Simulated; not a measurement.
# G0W0 on several functionals: Ta2O5 (Pmmm), part 2 of 2

Aim: G0W0 for Ta2O5 (Pmmm) on several starting functionals, at one mesh, band count and screening cutoff.

G0W0 on several functionals, plane waves, PAW. Known limits of the many-body steps: not at the basis limit; no spin-orbit coupling; coarse k mesh.

So far. Step 2 (G0W0 on PBE): The gap on the mesh goes from 0.33 eV to 1.28 eV, a correction of +0.95 eV. Between the two edge states, bare exchange in place of the xc potential would open the gap by 10.37 eV, and correlation takes back 9.42 eV.

In doubt: masses and optical values from hybrid runs of this build are listed as unsure (steps 3, 4), which bears on the screening that GW takes from such a start.

### 3. G0W0 on HSE06

The same correction from a different start measures what one shot leaves open.

This step: G0W0 on HSE06, plane waves, PAW.

File input.yaml:

```yaml
crystal:
  lattice:
    - [3.677, 0.0, 0.0]
    - [0.0, 3.897, 0.0]
    - [0.0, 0.0, 6.217]
  atoms:
    - { symbol: Ta, position: [0.5, 0.0, 0.5] }
    - { symbol: Ta, position: [0.0, 0.0, 0.0] }
    - { symbol: O, position: [0.0, 0.0, 0.3220028454] }
    - { symbol: O, position: [0.0, 0.0, 0.6779971546] }
    - { symbol: O, position: [0.5, 0.5, 0.5] }
    - { symbol: O, position: [0.5, 0.0, 0.0] }
    - { symbol: O, position: [0.0, 0.5, 0.0] }
kpoints:
  mp_grid: { grid: [6, 6, 4] }
hamiltonian:
  xc: hse06
  pseudopotentials: { kind: paw, source: dft }
scf:
  occupations: { method: fixed }
gw:
  n_empty_bands: 529
  ecut_chi: 190.0
  qp_bands: [v2, c2]
  qp_kpoints: band_edges
  screening: { model: contour_deformation }
```

Launch:

```sh
$ dft run input.yaml --threads 4 --pin off --max-ram 138240MiB --backend cuda --events-out ev --progress --plain --runs-dir out --devices 1 --max-vram 26GiB
```

Numbers of over 12 decimals in the logs are rounded to 6 here.

Log:

```text
GPUs: using 1 of 1 available (devices: 1).
[...]
davidson cushion auto → on  (no smearing: the cushion is to keep the highest requested band from converging to the state above it; pin scf.eigensolver.cushion to override)
[...]
GPU FFT provider: cuFFT
GPU libraries: cuBLAS 13.8.2, cuFFT 12.4.0, cuSOLVER 12.3.4
Crystal: 7 atoms, lattice volume = 89.085 Å³
Basis set: ecut = 930 eV, 5767 PW (Γ)
Bands: 51, of which v1, the nominal top of the filled ones, is band 42 counted from 1 (41 counted from 0)
Symmetry: 8 space group operations
[...]
k-points: 48 of 144
[...]
GPU buffer pool allocated for 145800 grid points (all kernels)
[...]
SCF iter   1: F=—  HF=-36407.207024 eV  |F-HF|=—  |Δ(HF+E_count)|=         —  Δρ=8.32e-2  dr2=5.27e0  ethr=1.00e-1  ⟨swp⟩=4.0  Hψ=7017  notcnv=0
[...]
SCF iter   9: F=-36405.461627 eV  HF=-36405.461629 eV  |F-HF|=2.20e-6  |Δ(HF+E_count)|=   1.14e-5  Δρ=7.69e-5  dr2=3.56e-6  ethr=1.80e-8  ⟨swp⟩=4.0  Hψ=7325  notcnv=0
SCF 1 stopped early in 9 iterations: F = -36405.461627 eV  dr2 = 3.56e-6
[...]
GPU FFT provider: cuFFT
GPU libraries: cuBLAS 13.8.2, cuFFT 12.4.0, cuSOLVER 12.3.4
[...]
GPU buffer pool allocated for 145800 grid points (all kernels)
[...]
Free energy (F): -36404.900870 eV
Frozen-core exchange: fock
[...]
Internal energy: -36404.900870 eV  (E = F + TS)
E sigma→0 (E₀):  -36404.900870 eV
Fermi energy:    9.837710 eV
[...]
--- Band table (eV; the first three rows and the last of 48) ---
  k-point 0: bands = [... 38 lower, 8.2796, 8.9557, 9.0209, 9.1618, 11.6975, 11.9776, 12.3785, 13.5431]
  k-point 1: bands = [... 38 lower, 7.6297, 8.7138, 8.9465, 9.1595, 11.9872, 12.1456, 12.4973, 13.6598]
  k-point 2: bands = [... 38 lower, 7.5496, 8.6027, 8.9377, 9.1572, 11.9970, 12.6140, 12.6345, 13.6437]
  k-point 47: bands = [... 38 lower, 6.5540, 7.1556, 8.8995, 9.8377, 12.3033, 14.4788, 14.8143, 15.7009]
  guard bands above this table: 5 of the run's 51 bands. The solve was not asked for them (output.publish_guard_bands: true or output.eigenvalues: true publishes all)
[...]
0    41      9.0209   -26.0535     3.8715   -22.1839  0.7639     9.0229     9.0229  root
     0    42      9.1618   -26.4455     4.1697   -22.2529  0.7596     9.1389     9.1389  root
     0    43     11.6975   -10.7876    -4.9988   -15.9001  0.8023    11.8114    11.8112  root
     0    44     11.9776   -12.9979    -4.7196   -17.9816  0.8087    12.2425    12.2418  root
     3    41      8.6421   -26.1943     3.9950   -22.1579  0.7614     8.6007     8.6007  root
     3    42      8.8734   -25.9101     3.8377   -22.0716  0.7639     8.8727     8.8727  root
     3    43     11.7933   -10.7626    -5.0399   -15.9117  0.8004    11.9026    11.9025  root
     3    44     12.8510   -13.8864    -4.6524   -18.8521  0.7957    13.1654    13.1642  root
[...]
47    41      8.8995   -26.0719     4.1155   -22.0179  0.7552     8.9609     8.9610  root
    47    42      9.8377   -26.5596     4.1808   -22.4061  0.7621     9.8650     9.8650  root
    47    43     12.3033   -12.2913    -5.4918   -17.9506  0.7827    12.4712    12.4708  root
    47    44     14.4788   -15.6450    -4.8717   -20.9305  0.7939    14.8947    14.8925  root
```

The job ended after 10 min (1 × NVIDIA H100 80GB HBM3 (shared by 3 runs) with 4 threads of AMD EPYC 7R13 (Zen 3), shared host; peak memory 7.7 GiB).

This step gave:

```yaml
bands_summed: 571
rpa_eps_infinity_on_this_mesh_eigenvalues: 3.859, 4.773, 5.386
plane_waves_in_the_screening_matrix: 513
q_points_in_the_mesh: 144
g0w0_gap_on_the_mesh: 1.710 eV
k_of_the_valence_top: -0.5, -0.5, -0.5
k_of_the_conduction_bottom: -0.5, 0, 0
starting_gap_on_the_mesh: 1.523 eV
z_at_the_valence_top: 0.7621
z_at_the_conduction_bottom: 0.8072
least_direct_g0w0_gap_on_the_computed_points: 1.995 eV
```

Against the run with 6×6×4 mesh, 529 empty bands, screening to 190 eV, hard PAW files on PBE, the gap moves by +0.43 eV, while the start moved by +1.19 eV.

### 4. G0W0 on PBE0

This step: G0W0 on PBE0, plane waves, PAW.

input.yaml: that of step 3 with these lines changed.

```diff
@@ -16,3 +16,3 @@
 hamiltonian:
-  xc: hse06
+  xc: pbe0
   pseudopotentials: { kind: paw, source: dft }
```

Log:

```text
GPUs: using 1 of 1 available (devices: 1).
[...]
GPU FFT provider: cuFFT
GPU libraries: cuBLAS 13.8.2, cuFFT 12.4.0, cuSOLVER 12.3.4
Crystal: 7 atoms, lattice volume = 89.085 Å³
Basis set: ecut = 930 eV, 5767 PW (Γ)
Bands: 51, of which v1, the nominal top of the filled ones, is band 42 counted from 1 (41 counted from 0)
Symmetry: 8 space group operations
[...]
k-points: 48 of 144
[...]
3    43     12.1513   -10.7326    -4.9012   -15.5011  0.8142    12.0187    12.0185  root
     3    44     13.2208   -13.8477    -4.5352   -18.4336  0.8096    13.2715    13.2714  root
[...]
47    41      8.5033   -26.0803     3.9652   -22.4323  0.7703     8.8194     8.8205  root
    47    42      9.4438   -26.5655     4.0315   -22.8184  0.7764     9.7274     9.7282  root
    47    43     12.6824   -12.2685    -5.3375   -17.5273  0.7981    12.6038    12.6037  root
    47    44     14.8561   -15.6297    -4.7337   -20.5181  0.8076    15.0110    15.0107  root
[key lines of the parts left out:]
Free energy (F): -36400.499750 eV
Fermi energy:    9.443751 eV
```

The job ended after 9.2 min (1 × NVIDIA H100 80GB HBM3 (shared by 3 runs) with 4 threads; peak memory 7.6 GiB).

Numbers from this step:

```
bands summed                                 : 571
RPA ε∞ on this mesh (eigenvalues)            : 3.596, 4.431, 4.910
plane waves in the screening matrix          : 513
G0W0 gap on the mesh                         : 1.944 eV
k of the valence top                         : -0.5, -0.5, -0.5
k of the conduction bottom                   : -0.5, 0, 0
starting gap on the mesh                     : 2.265 eV
least direct G0W0 gap on the computed points : 2.254 eV
```

Against the run with 6×6×4 mesh, 529 empty bands, screening to 190 eV, hard PAW files on HSE06, the gap moves by +0.23 eV, while the start moved by +0.74 eV.

### 5. Side by side

All on the 6×6×4 mesh with 529 empty bands and screening to 190 eV. Times are wall times on 1 × NVIDIA H100 80GB HBM3 (shared by 3 runs) with 4 threads of AMD EPYC 7R13 (Zen 3), shared host, good to a factor of about two.

```
start  starting gap (eV)  shift (eV)  G0W0 gap (eV)  RPA ε∞ (harmonic mean)  Z (valence, conduction)     time
  PBE               0.33       +0.95           1.28                    6.54               0.71, 0.76  4.6 min
HSE06               1.52       +0.19           1.71                    4.58               0.76, 0.81   10 min
 PBE0               2.27       −0.32           1.94                    4.24               0.78, 0.82  9.2 min
```

The parts of the quasiparticle energy at the two band edges (eV; QP = start + Σx + Σc − Vxc):

```csv
run,edge,start,Σx,Σc,Vxc,Z,QP
PBE,valence top,10.85,-26.51,4.68,-21.25,0.71,10.28
PBE,conduction bottom,11.18,-12.94,-4.74,-18.06,0.76,11.56
HSE06,valence top,9.84,-26.56,4.18,-22.41,0.76,9.87
HSE06,conduction bottom,11.36,-12.46,-4.58,-17.25,0.81,11.58
PBE0,valence top,9.44,-26.57,4.03,-22.82,0.78,9.73
PBE0,conduction bottom,11.71,-12.42,-4.46,-16.85,0.82,11.67
```

For a hybrid start, Vxc holds its share of exact exchange.

### 6. Summary of results

| Item | Value |
| --- | --- |
| G0W0@PBE | 1.28 eV (start 0.33 eV) |
| G0W0@HSE06 | 1.71 eV (start 1.52 eV) |
| G0W0@PBE0 | 1.94 eV (start 2.27 eV) |
| known limits | not at the basis limit; no spin-orbit coupling; coarse k mesh |

What this shows: The starting gaps span 1.94 eV and the G0W0 gaps 0.67 eV. Between PBE and PBE0, 0.67 eV of the 1.94 eV survives, 34 %. On PBE0 the correction is negative: that start lies above its own G0W0 value. The smallest correction, +0.19 eV, is on HSE06, the start nearest to reproducing itself. Bands and cutoff are finite, so the gap is not at the basis limit. The miss can reach some tenths of an eV and take either sign; the mesh is an error of its own. The 6×6×4 mesh is coarse for this cell (its supercell is 22 Å along the shortest edge). The RPA ε∞ on it, from the PBE start, is 5.48, 6.58 and 8.07; such meshes misread the long-range screening, most where the gap is narrow. The program warns that the mesh is coarse for exact exchange, which bears on the hybrid start's gap. The many-body steps are scalar-relativistic: spin-orbit coupling is not in them.

[Paths, hosts, dates, memory and timing lines, banners, echoed tables and standing remarks are left out of the program output.]

[Logs are printed without paths, hosts, clocks, repeated set-up lines and the standing remarks that a program may print on its own settings, such as how far it seeks lower states.]

[Runs of the session that timed out or met a known fault of the program may be left out.]

[Cells called generated may have been cut or substituted from an entry of the Crystallography Open Database or the Materials Project.]

[Hosts, paths, dates, database ids (printed as entryN), source tags and the programs' standing remarks are cut or masked in the printed files.]
